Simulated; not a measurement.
# VOF2 (model structure) sheet: optical absorption

Aim: how much light one layer of VOF2 (model structure) absorbs, and at which energies. The cell was made here by substitution or stacking, whether or not such a phase is known.

Method: DFT, PBE+U, plane-wave PAW, default files, scalar-relativistic, independent-particle optical response without local fields.

### Step 1. The starting structure

The cell holds 4 atoms: 1 V, 2 F and 1 O. Its edges and angles: a = 4.143 Å, b = 2.832 Å, c = 29.152 Å, α = 90.0°, β = 90.0°, γ = 46.9°. All Cl replaced by F in a single layer of VCl2O. Vacuum lies along c. The height across the vacuum is the one that the program set for its solve, not the one typed.

### Step 2. Relaxation

Spectra hang on bond lengths, so the cell is first brought to its minimum.

This step: DFT, PBE+U, plane-wave PAW, default files, scalar-relativistic, relaxation.

input.yaml reads:

```yaml
crystal:
  lattice:
    - [4.1428431, 0.0, 0.0]
    - [1.93628, 2.06700846, 0.0]
    - [0.0, 0.0, 19.3096772]
  atoms:
    - { symbol: V, position: [0.94254375, 0.55745625, 0.5], spin: 2.0 }
    - { symbol: F, position: [0.0, 0.0, 0.43071067] }
    - { symbol: F, position: [0.0, 0.0, 0.56928933] }
    - { symbol: O, position: [0.490959, 0.009041, 0.5] }
  periodic: [true, true, false]
magnetization:
  spin_polarized: true
kpoints:
  mp_grid: { grid: [13, 13, 1] }
scf:
  occupations: { method: fermi_dirac, width: 0.05 }
hamiltonian:
  xc: pbe
  pseudopotentials: { kind: paw }
  hubbard: [{ species: V, l: d, u_eff: 3.25 }]
output:
  forces: true
  stress: true
relax:
  f_tol: 0.02
  max_steps: 50
  cell: {}
```

Started as:

```
dft run input.yaml --threads 4 --pin off --max-ram 8192MiB --backend cpu --events-out ev --progress --plain --runs-dir out
```

Numbers of over 12 decimals in the logs are rounded to 6 here.

Log:

```text
Warning: crystal.periodic: the lattice vector that does not repeat stood 0.000° off the slab's normal, 19.310 Å along it as the deck builds it. The run solves the slab on a vector along the normal, 29.152 Å long, with every atom where it was (on the deck's vector they left 16.63 Å outside them, and the widest stretch free of ions among them is 1.34 Å). A fractional position that the run reports is one of the run's ce [...]
crystal.periodic: the lattice vector that does not repeat stood 0.000° off the slab's normal, 19.310 Å along it as the deck builds it. The run solves the slab on a vector along the normal, 29.152 Å long, with every atom where it was (on the deck's vector they left 16.63 Å outside them, and the widest stretch free of ions among them is 1.34 Å). A fractional position that the run reports is one of the run's cell, which [...]
V: projections on atomic orbitals take those of the free atom [Ne] 3s2 3p6 3d3 4s2, of charge +0.00 (hamiltonian.pseudopotentials.projection_atoms); the dataset's partial waves leave at most 5.8e-7 of an orbital's norm unspanned inside its sphere
F: projections on atomic orbitals take those of the free atom [He] 2s2 2p5, of charge +0.00 (hamiltonian.pseudopotentials.projection_atoms); the dataset's partial waves leave at most 1.6e-8 of an orbital's norm unspanned inside its sphere
O: projections on atomic orbitals take those of the free atom [He] 2s2 2p4, of charge +0.00 (hamiltonian.pseudopotentials.projection_atoms); the dataset's partial waves leave at most 1.9e-8 of an orbital's norm unspanned inside its sphere
Engine: dft, x86_64-unknown-linux-gnu
Pseudopotentials: kind: paw
Pseudopotential: V, paw, valence charge 13, recommended cutoff 420 eV (normal), V.paw
Pseudopotential: F, paw, valence charge 7, recommended cutoff 420 eV (normal), F.paw
Pseudopotential: O, paw, valence charge 6, recommended cutoff 420 eV (normal), O.paw
Functional definition: PBE
  parameter kappa = 0.804
  parameter beta = 0.066725
  exchange = pbe_x(kappa = kappa, mu = beta*pi^2/3)
  correlation = pbe_c(beta = beta)
Crystal: 4 atoms, lattice volume = 249.636 Å³
Basis set: ecut = 420 eV, 4819 PW (Γ), exchange–correlation on 60×40×400 points (8 copies of the dense FFT grid, shifted against one another)
Bands: 22, of which v1, the nominal top of the filled ones, is band 17 counted from 1 (16 counted from 0)
Symmetry: 4 space group operations
Space group: Pmm2 (ITA 25), of the structure as read, at distance tolerance 6.3e-5 Å
Magnetic group: BNS 25.57 (UNI 155), of the structure as read, at distance tolerance 6.3e-5 Å
k-points: 49 of 169 (time reversal used)
Non-local potential: V, projectors of the file, l = 0: 3, l = 1: 2, l = 2: 3, l = 3: 1
Non-local potential: F, projectors of the file, l = 0: 2, l = 1: 2, l = 2: 1
Non-local potential: O, projectors of the file, l = 0: 2, l = 1: 2, l = 2: 1
PAW form: soft (Blöchl's): semilocal exchange-correlation on the pseudo side does not see the compensation charge
PAW one-centre angular grid: V, 590 points (default); XC on 64 Gauss nodes
PAW one-centre angular grid: F, 110 points (default); XC on 64 Gauss nodes
PAW one-centre angular grid: O, 110 points (default); XC on 64 Gauss nodes
Initial density: superposition of atomic densities (neutral atoms: chi_scale 0, normalization atom)
Starting moments: Σ|m| = 2 μB on 1 of 4 sites
Initial wavefunctions: pseudopotential atomic-orbital guess
Functional: x = pbe(κ = 0.804, μ = 0.219515), c = pbe(β = 0.066725)
SCF iter   1: F=—  HF=-5094.070451 eV  |F-HF|=—  |Δ(HF+E_count)|=         —  Δρ=4.85e-2 (↑4.85e-2 ↓4.43e-2)  dr2=1.50e1  dr2_m=5.39e-1  M=1.000 μB ∫|m|=1.248 μB  β_m=0.30  ethr=3.10e-3  ⟨swp⟩=12.1  Hψ=16466  notcnv=0
preconditioner: auto → none  [metal: Δε(μ)=0.020 eV  Ē_g=16.199 eV  σ=0.050 eV  W_gap=0.10  n_scr=18 (ndim 8)  ℏωp=11.8 eV  f_vac=0.809  D(μ)=0.95/eV (n_scr^D=6)  sad-step TF]
SCF iter   2: F=—  HF=-5090.628819 eV  |F-HF|=—  |Δ(HF+E_count)|=    3.44e0  Δρ=1.95e-2 (↑1.61e-2 ↓1.95e-2)  dr2=1.65e0  dr2_m=2.18e-1  M=1.000 μB ∫|m|=1.343 μB  β_m=0.30  ethr=3.10e-3  ⟨swp⟩=3.9  Hψ=6556  notcnv=0  defer=76
SCF iter   3: F=—  HF=-5090.449107 eV  |F-HF|=—  |Δ(HF+E_count)|=   1.80e-1  Δρ=1.16e-2 (↑1.16e-2 ↓1.13e-2)  dr2=2.66e-1  dr2_m=1.52e-1  M=1.000 μB ∫|m|=1.380 μB  β_m=0.30  ethr=3.10e-3  ⟨swp⟩=3.2  Hψ=5132  notcnv=0  defer=83
SCF iter   4: F=—  HF=-5090.666427 eV  |F-HF|=—  |Δ(HF+E_count)|=   2.17e-1  Δρ=1.04e-2 (↑1.04e-2 ↓5.95e-3)  dr2=8.97e-2  dr2_m=1.17e-1  M=1.000 μB ∫|m|=1.329 μB  β_m=0.30  ethr=8.05e-4  ⟨swp⟩=3.0  Hψ=5213  notcnv=0  defer=90
SCF iter   5: F=—  HF=-5090.844707 eV  |F-HF|=—  |Δ(HF+E_count)|=   1.78e-1  Δρ=7.85e-3 (↑7.85e-3 ↓4.74e-3)  dr2=2.60e-2  dr2_m=7.45e-2  M=1.000 μB ∫|m|=1.313 μB  β_m=0.30  ethr=2.72e-4  ⟨swp⟩=3.2  Hψ=4711  notcnv=0  defer=90
SCF iter   6: F=—  HF=-5090.962852 eV  |F-HF|=—  |Δ(HF+E_count)|=   1.18e-1  Δρ=4.43e-3 (↑4.43e-3 ↓4.35e-3)  dr2=1.12e-3  dr2_m=4.31e-2  M=1.000 μB ∫|m|=1.271 μB  β_m=0.30  ethr=7.89e-5  ⟨swp⟩=3.3  Hψ=5156  notcnv=0  defer=91
SCF iter   7: F=—  HF=-5091.029151 eV  |F-HF|=—  |Δ(HF+E_count)|=   6.63e-2  Δρ=3.60e-3 (↑3.60e-3 ↓3.20e-3)  dr2=4.04e-4  dr2_m=2.61e-2  M=1.000 μB ∫|m|=1.240 μB  β_m=0.30  ethr=3.40e-6  ⟨swp⟩=3.3  Hψ=5529  notcnv=0  defer=91
SCF iter   8: F=—  HF=-5091.064661 eV  |F-HF|=—  |Δ(HF+E_count)|=   3.55e-2  Δρ=2.78e-3 (↑2.49e-3 ↓2.78e-3)  dr2=2.56e-4  dr2_m=1.59e-2  M=1.000 μB ∫|m|=1.216 μB  β_m=0.30  ethr=1.22e-6  ⟨swp⟩=3.0  Hψ=5146  notcnv=0  defer=95
Mixer restart at iter 8: flushing history
spin-set hold released at iteration 8 (site moments contracting): the magnetisation degrees of freedom join the quasi-Newton model from the next iteration; the mixer history was flushed
SCF iter   9: F=—  HF=-5091.084108 eV  |F-HF|=—  |Δ(HF+E_count)|=   1.94e-2  Δρ=2.18e-3 (↑2.18e-3 ↓2.06e-3)  dr2=1.45e-4  dr2_m=1.03e-2  M=1.000 μB ∫|m|=1.196 μB  β_m=0.65  ethr=7.77e-7  ⟨swp⟩=2.8  Hψ=4228  notcnv=0  defer=95
SCF iter  10: F=—  HF=-5091.113336 eV  |F-HF|=—  |Δ(HF+E_count)|=   2.92e-2  Δρ=2.03e-3 (↑1.12e-3 ↓2.03e-3)  dr2=2.20e-2  dr2_m=5.75e-4  M=1.000 μB ∫|m|=1.143 μB  β_m=0.49  ethr=4.38e-7  ⟨swp⟩=5.2  Hψ=7324  notcnv=0  defer=95
Mixer restart at iter 10: flushing history
SCF iter  11: F=—  HF=-5090.340210 eV  |F-HF|=—  |Δ(HF+E_count)|=         —  Δρ=1.15e-3 (↑1.15e-3 ↓7.80e-4)  dr2=2.11e-3  dr2_m=8.79e-4  M=1.000 μB ∫|m|=1.130 μB  β_m=1.00  ethr=4.38e-7  ⟨swp⟩=5.2  Hψ=7590  notcnv=0  defer=96
Mixer restart at iter 11: flushing history
[...]
- { symbol: F, position: [-0.00101033, 0.00101033, 0.373628] }
    - { symbol: O, position: [0.501953, -0.00195303, 0.331192] }
--- Search for a lower minimum behind the relaxation: the rows below count on from the relaxation's ---
SCF iter   1: F=—  HF=-5099.233152 eV  |F-HF|=—  |Δ(HF+E_count)|=         —  Δρ=4.61e-2 (↑4.61e-2 ↓3.40e-2)  dr2=1.84e1  dr2_m=8.91e-1  M=1.000 μB ∫|m|=1.293 μB  β_m=0.30  ethr=3.10e-3  ⟨swp⟩=9.2  Hψ=13244  notcnv=0
preconditioner: auto → none  [metal: Δε(μ)=0.012 eV  Ē_g=10.576 eV  σ=0.050 eV  W_gap=0.06  n_scr=30 (ndim 8)  ℏωp=8.8 eV  f_vac=0.816  D(μ)=2.74/eV (n_scr^D=10)  sad-step TF]
SCF iter   2: F=—  HF=-5095.857852 eV  |F-HF|=—  |Δ(HF+E_count)|=    3.38e0  Δρ=1.57e-2 (↑1.57e-2 ↓1.32e-2)  dr2=7.80e-1  dr2_m=3.40e-1  M=1.000 μB ∫|m|=1.734 μB  β_m=0.30  ethr=3.10e-3  ⟨swp⟩=4.0  Hψ=6168  notcnv=0  defer=49
preconditioner: auto → Resta (q_TF=auto, 1.853 Å⁻¹)  ε∞=1.7  [insulator: Δε(μ)=0.778 eV  Ē_g=12.538 eV  σ=0.050 eV  W_gap=1.00  n_scr=30 (ndim 8)  ℏωp=10.1 eV  f_vac=0.817  D(μ)=0.00/eV (n_scr^D=0)  ε∞_Penn≈1.7  vacuum switching on, ρ_ref=1.1e-2 e/Å³]
spin=Collinear: Resta preconditioning applied to the charge; magnetization (m = ρ↑ − ρ↓) channel mixes plain (no charge-response kernel on spin).
SCF iter   3: F=—  HF=-5096.069653 eV  |F-HF|=—  |Δ(HF+E_count)|=   2.12e-1  Δρ=1.11e-2 (↑1.11e-2 ↓9.15e-3)  dr2=2.72e-1  dr2_m=1.82e-1  M=1.000 μB ∫|m|=1.681 μB  β_m=0.30  ethr=2.36e-3  ⟨swp⟩=3.1  Hψ=4414  notcnv=0  defer=60
SCF iter   4: F=—  HF=-5096.213510 eV  |F-HF|=—  |Δ(HF+E_count)|=   1.44e-1  Δρ=6.86e-3 (↑6.86e-3 ↓5.85e-3)  dr2=3.82e-2  dr2_m=9.99e-2  M=1.000 μB ∫|m|=1.648 μB  β_m=0.30  ethr=8.23e-4  ⟨swp⟩=3.0  Hψ=4449  notcnv=0  defer=69
SCF iter   5: F=—  HF=-5096.316320 eV  |F-HF|=—  |Δ(HF+E_count)|=   1.03e-1  Δρ=4.71e-3 (↑4.71e-3 ↓4.15e-3)  dr2=5.27e-3  dr2_m=5.87e-2  M=1.000 μB ∫|m|=1.599 μB  β_m=0.30  ethr=1.16e-4  ⟨swp⟩=2.9  Hψ=4491  notcnv=0  defer=69
SCF iter   6: F=—  HF=-5096.371242 eV  |F-HF|=—  |Δ(HF+E_count)|=   5.49e-2  Δρ=3.65e-3 (↑2.88e-3 ↓3.65e-3)  dr2=7.60e-3  dr2_m=3.16e-2  M=1.000 μB ∫|m|=1.579 μB  β_m=0.30  ethr=1.60e-5  ⟨swp⟩=2.9  Hψ=5148  notcnv=0  defer=77
SCF iter   7: F=—  HF=-5096.399127 eV  |F-HF|=—  |Δ(HF+E_count)|=   2.79e-2  Δρ=2.58e-3 (↑2.57e-3 ↓2.58e-3)  dr2=2.27e-4  dr2_m=2.03e-2  M=1.000 μB ∫|m|=1.539 μB  β_m=0.30  ethr=1.60e-5  ⟨swp⟩=2.5  Hψ=3826  notcnv=0  defer=77
Mixer restart at iter 7: flushing history
spin-set hold released at iteration 7 (site moments contracting): the magnetisation degrees of freedom join the quasi-Newton model from the next iteration; the mixer history was flushed
SCF iter   8: F=—  HF=-5096.415178 eV  |F-HF|=—  |Δ(HF+E_count)|=   1.61e-2  Δρ=2.04e-3 (↑2.03e-3 ↓2.04e-3)  dr2=1.00e-4  dr2_m=1.27e-2  M=1.000 μB ∫|m|=1.514 μB  β_m=0.65  ethr=6.88e-7  ⟨swp⟩=3.0  Hψ=4232  notcnv=0  defer=77
SCF iter   9: F=—  HF=-5096.437018 eV  |F-HF|=—  |Δ(HF+E_count)|=   2.18e-2  Δρ=9.80e-4 (↑9.80e-4 ↓4.25e-4)  dr2=1.19e-3  dr2_m=1.51e-3  M=1.000 μB ∫|m|=1.407 μB  β_m=0.82  ethr=3.04e-7  ⟨swp⟩=3.8  Hψ=6165  notcnv=0  defer=78
SCF iter  10: F=—  HF=-5096.439329 eV  |F-HF|=—  |Δ(HF+E_count)|=   2.31e-3  Δρ=1.16e-3 (↑6.61e-4 ↓1.16e-3)  dr2=1.16e-2  dr2_m=2.30e-4  M=1.000 μB ∫|m|=1.395 μB  β_m=0.65  ethr=3.04e-7  ⟨swp⟩=3.6  Hψ=5686  notcnv=0  defer=78  recentre
SCF iter  11: F=—  HF=-5096.438243 eV  |F-HF|=—  |Δ(HF+E_count)|=   1.09e-3  Δρ=2.30e-4 (↑2.30e-4 ↓1.06e-4)  dr2=1.33e-4  dr2_m=6.82e-5  M=1.000 μB ∫|m|=1.358 μB  β_m=0.70  ethr=3.04e-7  ⟨swp⟩=3.3  Hψ=5447  notcnv=0  defer=78
SCF iter  12: F=—  HF=-5096.438296 eV  |F-HF|=—  |Δ(HF+E_count)|=   5.31e-5  Δρ=8.60e-5 (↑5.64e-5 ↓8.60e-5)  dr2=1.24e-5  dr2_m=1.12e-5  M=1.000 μB ∫|m|=1.350 μB  β_m=0.76  ethr=3.04e-7  ⟨swp⟩=2.6  Hψ=3905  notcnv=0  defer=78
SCF iter  13: F=—  HF=-5096.438310 eV  |F-HF|=—  |Δ(HF+E_count)|=   1.42e-5  Δρ=7.18e-5 (↑7.18e-5 ↓3.17e-5)  dr2=2.01e-5  dr2_m=2.93e-6  M=1.000 μB ∫|m|=1.347 μB  β_m=0.69  ethr=3.76e-8  ⟨swp⟩=2.9  Hψ=4114  notcnv=0  defer=78
SCF iter  14: F=—  HF=-5096.438309 eV  |F-HF|=—  |Δ(HF+E_count)|=   8.58e-7  Δρ=2.48e-5 (↑1.29e-5 ↓2.48e-5)  dr2=2.91e-6  dr2_m=4.19e-7  M=1.000 μB ∫|m|=1.345 μB  β_m=0.61  ethr=3.76e-8  ⟨swp⟩=2.4  Hψ=3499  notcnv=0  defer=78
iter 15 did not close the SCF: its close was put off for a magnetic moment that had not settled (scf_convergence_deferred on its scf_iter line)
SCF iter  15: F=-5096.438309 eV  HF=-5096.438309 eV  |F-HF|=6.03e-9  |Δ(HF+E_count)|=   2.93e-7  Δρ=4.50e-6 (↑4.25e-6 ↓4.50e-6)  dr2=4.78e-8  dr2_m=4.92e-8  M=1.000 μB ∫|m|=1.345 μB  β_m=0.80  ethr=3.03e-10  ⟨swp⟩=2.9  Hψ=8250  notcnv=0
SCF iter  16: F=-5096.438309 eV  HF=-5096.438309 eV  |F-HF|=5.59e-10  |Δ(HF+E_count)|=   4.18e-8  Δρ=7.92e-7 (↑5.98e-7 ↓7.92e-7)  dr2=1.54e-9  dr2_m=8.92e-10  M=1.000 μB ∫|m|=1.345 μB  ethr=1.45e-10  ⟨swp⟩=1.8  Hψ=6939  notcnv=0
SCF 1 converged in 16 iterations: F = -5096.438309 eV  dr2 = 1.54e-9
a single-point calculation of the run's input, under the relaxation's own `scf.mixing.negative_modes` where the relaxation goes by `scf.lower_state_search: light` itself or types `scf.max_iter`, was made at the relaxed geometry, from the atoms, in 16 SCF iterations in all. It converged +0.0 meV from the relaxation's final energy, with moments (0.76, 0.00, 0.00, -0.12 Bohr magnetons, atom by atom), which does not count as lower, and the relaxation's result stands. No further magnetic order was relaxed to its end, and one can end lower (see `relax.adjacent_minimum`).
SCF converged after 8 iterations
Magnetization: 1.0000 μB (17.0000 up, 16.0000 down)
Absolute magnetization: 1.3459 μB (∫|ρ↑−ρ↓|, with the PAW one-centre terms)
Spin contamination: 0.0210 ħ² per cell (⟨S²⟩ above its minimum at these occupations)
Per-site moments (μB) at R_I (Å): [(0.755885, 0.672505), (0.0023284, 0.816865), (0.0023284, 0.816865), (-0.121897, 0.672505)]
Free energy (F): -5096.438309 eV
Harris-Foulkes:  -5096.438309 eV  (|F-HF|=7.20e-10)
Internal energy: -5096.438309 eV  (E = F + TS)
E sigma→0 (E₀):  -5096.438309 eV
Fermi energy:    -7.002465 eV
--- Per-component energies (eV) ---
  E_band       = -802.826127
  E_kinetic    = 918.823647
  E_local      = -56408.603390  (includes V_loc(G=0)·N_el)
  E_nonlocal   = 145.424587
  E_hartree    = 27681.356205
  E_xc         = -361.643566
  E_vxc        = -460.976210  (∫ρ·V_xc dr)
  E_hubbard    = 2.548643  (on-site DFT+U / exact-exchange correction)
  E_vhub       = 0.046339  (the Hubbard potential's part of the band-sum identity)
  E_paw        = -1668.774127  (= ΣΔE_a)
  E_vpaw       = -360.260206  (= ΣTr[D̂ρ^β])
  E_aug_tail   = 0.006812  (compensation charges beyond the density's cutoff)
  E_ewald      = 24594.422880
  E_smearing   = -0.000000  (= −TS)
  E_closure    = -0.000000  (closes the sum)
  Σ components = -5096.438309   (vs F -5096.438309, Δ=0.00e0)
--- Forces (eV/Å), atoms counted from 1 ---
  atom   1  V     -0.00244133     0.00228692     0.00000000
  atom   2  F     -0.00018248     0.00017094    -0.00001915
  atom   3  F     -0.00018248     0.00017094     0.00001915
  atom   4  O      0.00280601    -0.00262854     0.00000000
  max |Σ_I F_I| component: 2.89e-7 eV/Å
--- 2D stress c σ (N/m, compression-positive) ---
        0.012343      -0.017967       0.000000
       -0.017967       0.009994      -0.000000
        0.000000      -0.000000       0.000000
  P = ½ c Tr σ = 0.0112 N/m
--- Relaxed structure (18 steps of the walk, 17 accepted, 3 SCFs on fresh bases) ---
  F+E_penalty+E_count = -5096.43830912 eV   max|allowed force component| = 2.806e-3 eV/Å   (the final SCF, on the basis selected at the relaxed cell)
  cell:  # Å, volume = 336.1640 Å³
    - [4.843771, -0.354269, 0]
    - [2.087122, 2.228035, 0]
    - [0, 0, 29.151818]
  atoms:
    - { symbol: V, position: [0.933570, 0.566430, 0.331192] }
    - { symbol: F, position: [-0.00101033, 0.00101033, 0.288756] }
    - { symbol: F, position: [-0.00101033, 0.00101033, 0.373628] }
    - { symbol: O, position: [0.501953, -0.00195303, 0.331192] }
```

Wall time 3.7 min (4 threads of Intel Xeon 6975P-C (Granite Rapids), shared host); peak memory 1.3 GiB; 14 min of CPU time.

With the open boundary the program solves in a cell lengthened to 29.2 Å along the normal; volumes below are of that cell.

The steps of the relaxation:

```
step  energy less that of the first step (eV)  largest force component (eV/Å)  volume (Å³)
   1                                   0.0000                         10.3350       249.64
   2                                  -2.7005                          4.5603       264.02
   3                                  -4.1397                          1.6479       279.99
   4                                  -4.7700                          0.2779       301.03
   5                                  -4.8114                          0.2339       304.79
   6                                  -4.8127                          0.6683       312.18
   7                                  -4.8355                          0.0374       309.35
   8                                  -4.8363                          0.0201       309.79
   9                                  -4.8363                          0.0036       309.86
 10*                                  -5.1750                          0.1049       309.86
  11                                  -5.2775                          0.1128       323.88
  12                                  -5.2933                          0.1084       331.25
  13                                  -5.2925                          0.0557       334.20
  14                                  -5.1210                          1.3313       334.29
  15                                  -5.2939                          0.0574       333.60
  16                                  -5.2944                          0.0055       333.36
  17                                  -5.2938                          0.0085       333.83
 18*                                  -5.3277                          0.0085       333.83
  19                                  -5.3273                          0.0280       336.12
  20                                  -5.3272                          0.0026       336.16
 21*                                  -5.3291                          0.0028       336.16
 21*                                  -5.3291                          0.0028       336.16
```

Relaxation steps marked * repeat the geometry before them on a plane-wave basis chosen anew for their cell, so energy and pressure can jump there. Relaxation step 14 was tried and not accepted.

The run keeps the 4 symmetry operations that it works with, so distortions that break them were not tested.

```
cell as run  before  after   change
      a (Å)   4.143  4.857  +17.2 %
      b (Å)   2.832  3.053   +7.8 %
      γ (°)   46.87  51.05   +8.9 %
```

The atoms that moved most (Å, along periodic axes as changes of fractional coordinates times the final cell, across vacuum about the mean position):

```
atom      dx      dy      dz  length
  F2  -0.003   0.003   0.101   0.101
  F3  -0.003   0.003  -0.101   0.101
  O4   0.030  -0.028   0.000   0.042
  V1  -0.025   0.023   0.000   0.034
```

The relaxation ends with a largest force component of 0.0028 eV/Å.

(Continued in part 2 of 2.)

[Logs are printed without paths, hosts, clocks, repeated set-up lines and the standing remarks that a program may print on its own settings, such as how far it seeks lower states.]

[Hosts, paths, dates, database ids (printed as entryN), source tags and the programs' standing remarks are cut or masked in the printed files.]
